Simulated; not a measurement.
# P_Mg in MgO (Fm-3m), charge 0, part 2 of 2

Wanted: the geometry of P_Mg at charge 0 in MgO (Fm-3m), and the states that it brings. We take a cell of 54 host atoms with 1 Mg taken out and 1 P put in.

Plane-wave PAW DFT, r2SCAN; relaxation and single points of a defect supercell.

So far: Starting point; Relaxing the atoms, r2SCAN.

## Step 2: Relaxing the atoms, r2SCAN (continued)

Level of this step: plane-wave PAW DFT, r2SCAN; relaxation of all atoms of a defect supercell; PAW set soft_1.

Step by step:

```
step  energy less that of the first step (eV)  largest force component (eV/Å)
   1                                   0.0000                          1.9863
   2                                  -0.9035                          1.2704
   3                                  -1.3011                          0.5730
   4                                  -1.3717                          1.5582
   5                                  -1.5970                          0.4007
   6                                  -1.6532                          0.1217
   7                                  -1.6639                          0.0486
   8                                  -1.6647                          0.0317
   9                                  -1.6650                          0.0386
  10                                  -1.6653                          0.0496
  11                                  -1.6658                          0.0677
  12                                  -1.6706                          0.1440
  13                                  -1.6898                          0.2618
  14                                  -1.7575                          0.2559
  15                                  -1.7927                          0.3642
  16                                  -1.8376                          0.3166
  17                                  -1.8681                          0.1280
  18                                  -1.8839                          0.0927
  19                                  -1.8834                          0.0609
  20                                  -1.8856                          0.0344
  21                                  -1.8860                          0.0250
  22                                  -1.8861                          0.0052
```

Relaxation step 19 was tried and not accepted.

The atoms that moved most (Å, from the sites as typed, ahead of the random displacement, the mean shift of all atoms taken out):

| atom | dx | dy | dz | length |
| --- | --- | --- | --- | --- |
| P51 | -0.256 | -0.257 | -0.017 | 0.363 |
| O28 | 0.032 | 0.032 | -0.312 | 0.315 |
| O50 | 0.011 | 0.010 | 0.293 | 0.293 |
| Mg49 | -0.101 | -0.101 | 0.006 | 0.143 |
| O32 | -0.094 | 0.077 | 0.030 | 0.124 |
| O44 | 0.076 | -0.093 | 0.029 | 0.124 |
| O46 | -0.019 | 0.114 | -0.006 | 0.115 |
| O34 | 0.113 | -0.020 | -0.006 | 0.115 |

The largest force component ends at 0.0052 eV/Å, within the tolerance of 0.02 eV/Å. The energy fell by 1.89 eV, counted from the randomly displaced start.

Neighbours of P51 at the end:

```csv
atom,distance (Å)
O32,1.778
O44,1.780
O28,2.433
O50,2.443
O34,2.485
O46,2.486
Mg49,2.755
Mg33,2.842
Mg45,2.842
Mg37,2.876
Mg13,2.876
```

## Step 3: Levels and charges at this geometry

Defect states can disperse in a cell of this size, so the energy is taken again at a 2×2×2 shifted mesh, on the relaxed structure. This run also reports how far each state near the gap is spread, and the spin density at the nuclei.

The sampling is now a 2×2×2 shifted mesh.

Input file q0_M1.point/input.yaml:

```yaml
crystal:
  checkpoint: "../q0_M1.relax.run"
  host: checkpoint
basis:
  ecutwfc: 500
  xc_grid: 2
hamiltonian:
  xc: r2scan
  pseudopotentials: { kind: paw, paw: { folder: soft_1 } }
kpoints:
  mp_grid: { grid: [2, 2, 2], shift: [0.5, 0.5, 0.5] }
magnetization:
  spin_polarized: true
  initial_magnetization: 1
  spin_locking: { lock_magnetization: hard }
scf:
  occupations: { method: fermi_dirac, width: 0.01 }
  max_iter: 80
output:
  forces: true
  eigenvalues: true
  charged_corrections:
    epsilon: 3.24
    static_epsilon: 10.37
    defect_position: [0.666667, 0.666667, 0.333333]
  eigenstates: { localisation: true }
  populations: true
  efg: {}
checkpoint:
  read: "../q0_M1.relax.run"
  write: "../q0_M1.point.run"
  compress: false
  write_wavefunctions: false
  write_every: 100000
```

The run is started by

```
dft run input.yaml --threads 4 --pin off --max-ram 7536MiB --backend cpu --events-out ev --progress --plain --runs-dir out
```

Numbers of over 12 decimals in the logs are rounded to 6 here.

Log:

```text
[...]
crystal.checkpoint: the structure is that of <dir>, a `relax` run, at its step 22: its result, under r2scan at a charge of 0 e; 54 atoms read, 0 with a starting moment; crystal.structure_sha256 for this input is
[...]
Crystal: 54 atoms, lattice volume = 502.776 Å³
Basis set: ecut = 500 eV, 12675 PW (Γ), exchange–correlation on 144×144×144 points (8 copies of the dense FFT grid, shifted against one another)
Bands: 268, of which v1, the nominal top of the filled ones, is band 214 counted from 1 (213 counted from 0)
Symmetry: 1 space group operations
[...]
k-points: 4 of 8 (time reversal used)
[...]
Stability of the state it starts from, as read at its close in the collinear treatment: not read, because the mixer in use, unlike msr1, does not test its closes by its own steps (another_mixer); its run was given moments
Starting moments: Σ|m| = 1 μB on 54 of 54 sites; this step starts from the density that it was given
[...]
SCF iter   9: F=-66279.079097 eV  HF=-66279.079097 eV  |F-HF|=1.09e-9  |Δ(HF+E_count)|=   2.66e-8  Δρ=1.78e-6 (↑1.72e-6 ↓1.78e-6)  dr2=3.35e-8  dr2_τ=6.63e-10  dr2_m=4.84e-10  M=1.000 μB ∫|m|=1.195 μB  ethr=2.34e-11  ⟨swp⟩=7.0  Hψ=7614  notcnv=0
SCF 1 converged in 9 iterations: F = -66279.079097 eV  dr2 = 3.35e-8
[...]
this state was not tested for a lower state beside it, because the mixer in use, unlike msr1, does not test its closes by its own steps (another_mixer; see scf.mixing.algorithm and scf.lower_state_search)
SCF converged after 9 iterations
Magnetization: 1.0000 μB (214.0000 up, 213.0000 down)
Absolute magnetization: 1.1966 μB (∫|ρ↑−ρ↓|, with the PAW one-centre terms)
[...]
Per-site moments (μB) at R_I (Å): [(0.00325342, 0.787121), (-0.000164193, 0.866195), (-2.2232195304096615e-5, 0.866710), [... 51 left out ...]
Free energy (F): -66279.079097 eV
[...]
Internal energy: -66279.079097 eV  (E = F + TS)
E sigma→0 (E₀):  -66279.079097 eV
Fermi energy:    12.456972 (↑ 12.752369, ↓ 11.368775) eV
[...]
--- Forces (eV/Å), atoms counted from 1 ---
  atom   1  Mg     0.00289830     0.00158075    -0.01381321
  atom   2  O      0.00220387     0.00147331     0.00317963
  [... 12 atoms left out ...]
  atom  15  Mg     0.00201334    -0.00892828    -0.00150447
  [... 12 atoms left out ...]
  atom  28  O     -0.02989710    -0.03078470    -0.06031392
  [... 3 atoms left out ...]
  atom  32  O      0.00465210    -0.15105866    -0.06685244
  [... 1 atom left out ...]
  atom  34  O      0.05387631     0.01695683     0.01224188
  [... 4 atoms left out ...]
  atom  39  Mg    -0.01150949     0.00319999    -0.00226837
  [... 4 atoms left out ...]
  atom  44  O     -0.14283214     0.00334061    -0.06464071
  [... 1 atom left out ...]
  atom  46  O      0.01646254     0.04877288     0.01210251
  [... 3 atoms left out ...]
  atom  50  O      0.02232888     0.02234662     0.04748906
  atom  51  P      0.03824803     0.04582472     0.09067273
  [... 1 atom left out ...]
  atom  53  Mg    -0.00806904    -0.00468458     0.00692219
  [... 1 atom left out ...]
  max |Σ_I F_I| component: 3.42e-3 eV/Å
--- PAW observables at the nuclei: V_zz in 10²¹ V/m², potentials from the cell's mean, atoms counted from 1 ---
  [... 28 lines on atoms farther from the defect left out ...]
  atom  15  Mg V_zz =    +0.612324   η = 0.6887   by run symmetry: allowed
            electrostatic potential = -1105.766180 V   contact ρ = 7811.457445 e/Å³   contact ρ_s (e/Å³): all electrons -0.019303, valence -0.018654
  [... 24 lines on atoms farther from the defect left out ...]
  atom  28  O  V_zz =    -3.010707   η = 0.0318   by run symmetry: allowed
[...]
atom  32  O  V_zz =    +7.293742   η = 0.2169   by run symmetry: allowed
[...]
atom  34  O  V_zz =    -1.344874   η = 0.3591   by run symmetry: allowed
[...]
atom  39  Mg V_zz =    +0.610138   η = 0.6945   by run symmetry: allowed
[...]
atom  44  O  V_zz =    +7.290663   η = 0.2159   by run symmetry: allowed
[...]
atom  46  O  V_zz =    -1.351791   η = 0.3539   by run symmetry: allowed
[...]
atom  50  O  V_zz =    -2.734003   η = 0.1009   by run symmetry: allowed
[...]
atom  51  P  V_zz =   -18.378831   η = 0.4427   by run symmetry: allowed
[...]
atom  53  Mg V_zz =    +0.340849   η = 0.9144   by run symmetry: allowed
[...]
--- Band table (eV; the first three rows and the last of 8) ---
[...]
[... further k-points left out ...]
--- Löwdin populations: 54 sites ---
  site symbol       q [e]    m [muB]
     0     Mg      8.4352     0.0037
     1      O      7.4195    -0.0002
  [... 12 atoms left out ...]
    14     Mg      8.4339    -0.0007
  [... 12 atoms left out ...]
    27      O      7.3645     0.1116
  [... 3 atoms left out ...]
    31      O      7.0927     0.0450
  [... 1 atom left out ...]
    33      O      7.3694    -0.0053
  [... 4 atoms left out ...]
    38     Mg      8.4339    -0.0007
  [... 4 atoms left out ...]
    43      O      7.0934     0.0449
  [... 1 atom left out ...]
    45      O      7.3697    -0.0053
  [... 3 atoms left out ...]
    49      O      7.3658     0.1049
    50      P      4.4393     0.6846
  [... 1 atom left out ...]
    52     Mg      8.4335     0.0000
  [... 1 atom left out ...]
  spilling = 0.008665 (of n_electrons = 427.000000)
```

Elapsed: 1.9 min, on 4 threads of Arm Neoverse V2, shared host; peak memory 3.8 GiB; 7.2 min of CPU time.

Reading the cycles: dr2 is the Hartree energy of the density residual (eV), the measure of convergence; HF is the Harris–Foulkes estimate of the energy, which meets the free energy F at convergence.

Under r2SCAN at a 2×2×2 shifted mesh the largest force component on this structure is 0.15 eV/Å, so it isn't at rest in these settings.

States next to the filling edge at the first k-point, on the run's own zero (eigenstates.tsv). The participation number counts the atoms that a state is spread over, of 54; bands count from 0.

| spin | band | energy (eV) | occupation | participation | largest share on | share |
| --- | --- | --- | --- | --- | --- | --- |
| down | 207 | 7.420 | 1.00 | 13.4 | O28 | 0.20 |
| down | 208 | 7.499 | 1.00 | 14.5 | O28 | 0.17 |
| down | 209 | 7.518 | 1.00 | 16.4 | O28 | 0.16 |
| down | 210 | 7.777 | 1.00 | 14.7 | O50 | 0.16 |
| down | 211 | 7.789 | 1.00 | 20.1 | O46 | 0.10 |
| down | 212 | 9.380 | 1.00 | 6.6 | P51 | 0.30 |
| down | 213 | 13.202 | 0.00 | 3.9 | P51 | 0.47 |
| down | 214 | 13.958 | 0.00 | 38.0 | P51 | 0.09 |
| down | 215 | 14.542 | 0.00 | 5.7 | P51 | 0.38 |
| down | 216 | 14.881 | 0.00 | 12.7 | P51 | 0.23 |
| down | 217 | 16.032 | 0.00 | 50.0 | O26 | 0.03 |
| up | 208 | 7.417 | 1.00 | 22.3 | O2 | 0.08 |
| up | 209 | 7.486 | 1.00 | 19.3 | O28 | 0.12 |
| up | 210 | 7.730 | 1.00 | 17.9 | O50 | 0.12 |
| up | 211 | 7.778 | 1.00 | 19.2 | O46 | 0.11 |
| up | 212 | 8.988 | 1.00 | 7.5 | P51 | 0.26 |
| up | 213 | 11.590 | 1.00 | 3.7 | P51 | 0.48 |
| up | 214 | 13.793 | 0.00 | 18.2 | P51 | 0.19 |
| up | 215 | 14.322 | 0.00 | 5.5 | P51 | 0.39 |
| up | 216 | 14.504 | 0.00 | 18.7 | P51 | 0.19 |
| up | 217 | 15.984 | 0.00 | 50.1 | O16 | 0.03 |
| up | 218 | 16.522 | 0.00 | 46.7 | O16 | 0.04 |

Under r2SCAN at the first k-point of a 2×2×2 shifted mesh, the highest filled state is spin up, spread over 4 of 54 atoms, and the lowest empty one, 1.61 eV above it, is spin down, spread over 4 of 54 atoms.

Löwdin populations of the atoms near the centre, and their excess over far atoms of the same element, which can also hold differences between inequivalent host sites (the log counts sites from 0):

```
atom  distance from the centre (Å)  electrons  excess
 P51                          0.36      4.439       -
 O32                          2.03      7.093  -0.333
 O44                          2.03      7.093  -0.333
 O34                          2.22      7.369  -0.057
 O46                          2.22      7.370  -0.056
 O50                          2.39      7.366  -0.060
 O28                          2.42      7.364  -0.062
Mg53                          2.88      8.434  -0.002
```

The largest moments in the atoms' spheres: P51 0.20, O28 0.12, O50 0.11, O32 0.05, O44 0.05, O46 -0.01 μB.

Isotropic hyperfine couplings from the contact spin densities (Fermi contact term with core polarisation, no dipolar part), the largest:

```csv
atom,isotope,distance from the centre (Å),contact spin density (e/Å³),A (MHz)
P51,31P,0.36,1.40,374.6
O28,17O,2.42,1.46,-131.2
O50,17O,2.39,1.39,-124.8
O32,17O,2.03,0.237,-21.3
O44,17O,2.03,0.236,-21.2
O34,17O,2.22,-0.114,10.2
O46,17O,2.22,-0.113,10.2
Mg1,25Mg,4.30,0.190,-7.7
Mg29,25Mg,4.32,0.188,-7.6
O24,17O,4.63,0.0439,-3.9
```

From the caveats of place-levels on the r2SCAN run of this state at a 2×2×2 shifted mesh, each cut to its opening words:

- charge 0 (1 μB): its alignment with the host at atomic sites is doubtful: the cell is too small to show whether the defect's potential has decayed: take a larger one
- charge 0 (1 μB): the far atoms show a dipole or second moment of the defect's charge, for which the correction takes or leaves out 0.059 eV: further moments aren't read, and [...]
- charge 0 (1 μB): flagged: stability check not made

## Step 4: What came out

| Property | Result |
| --- | --- |
| charge | 0 |
| total moment | 1.00 μB, locked in the input |
| energy gained in the first finished relaxation of this state as set up | 1.89 eV, from the randomly displaced start |
| largest displacement from the ideal sites | 0.36 Å |
| neighbours of P51 | O 1.78, O 1.78, O 2.43, O 2.44, O 2.48, O 2.49 Å |
| move of P51 off its site | 0.36 Å |
| highest filled state at the first k-point | spin up, spread over 4 of 54 atoms |
| lowest empty state at the first k-point | 1.61 eV above it, spin down, spread over 4 of 54 atoms |

**Reading.** At charge 0 the cell relaxes by 1.89 eV from its start (a figure that depends in part on that start) in its first finished relaxation; after the last one (r2SCAN) atoms stand up to 0.36 Å from the ideal sites; at the first k-point the highest filled state is spread over 4 of 54 atoms and the lowest empty one lies 1.61 eV above it. place-levels (r2SCAN) holds charge 0 at 1 μB, and puts (+1/0) at 4.62 eV and (0/−1) at 4.92 eV above the valence top, with a gap of 5.68 eV. The energy fell by 1.886 eV from the randomly displaced start; against the sites as typed, P51 ends farthest off, by 0.36 Å, once the mean shift is taken out. What this leaves open: the images are only 8.9 Å apart; r2SCAN makes the gap too small and tends to spread out bound carriers; force components of up to 0.15 eV/Å remain in a run at the final settings.

[Logs are printed without paths, hosts, clocks, repeated set-up lines and the standing remarks that a program may print on its own settings, such as how far it seeks lower states.]

[Hosts, paths, dates, database ids (printed as entryN), source tags and the programs' standing remarks are cut or masked in the printed files.]

[A defect's name tells the site on which it was built; relaxed atoms can leave that site.]

[For some hosts the program warned that the k-mesh of the response run may be too coarse for force constants and the static dielectric constant; such warnings are not shown here.]
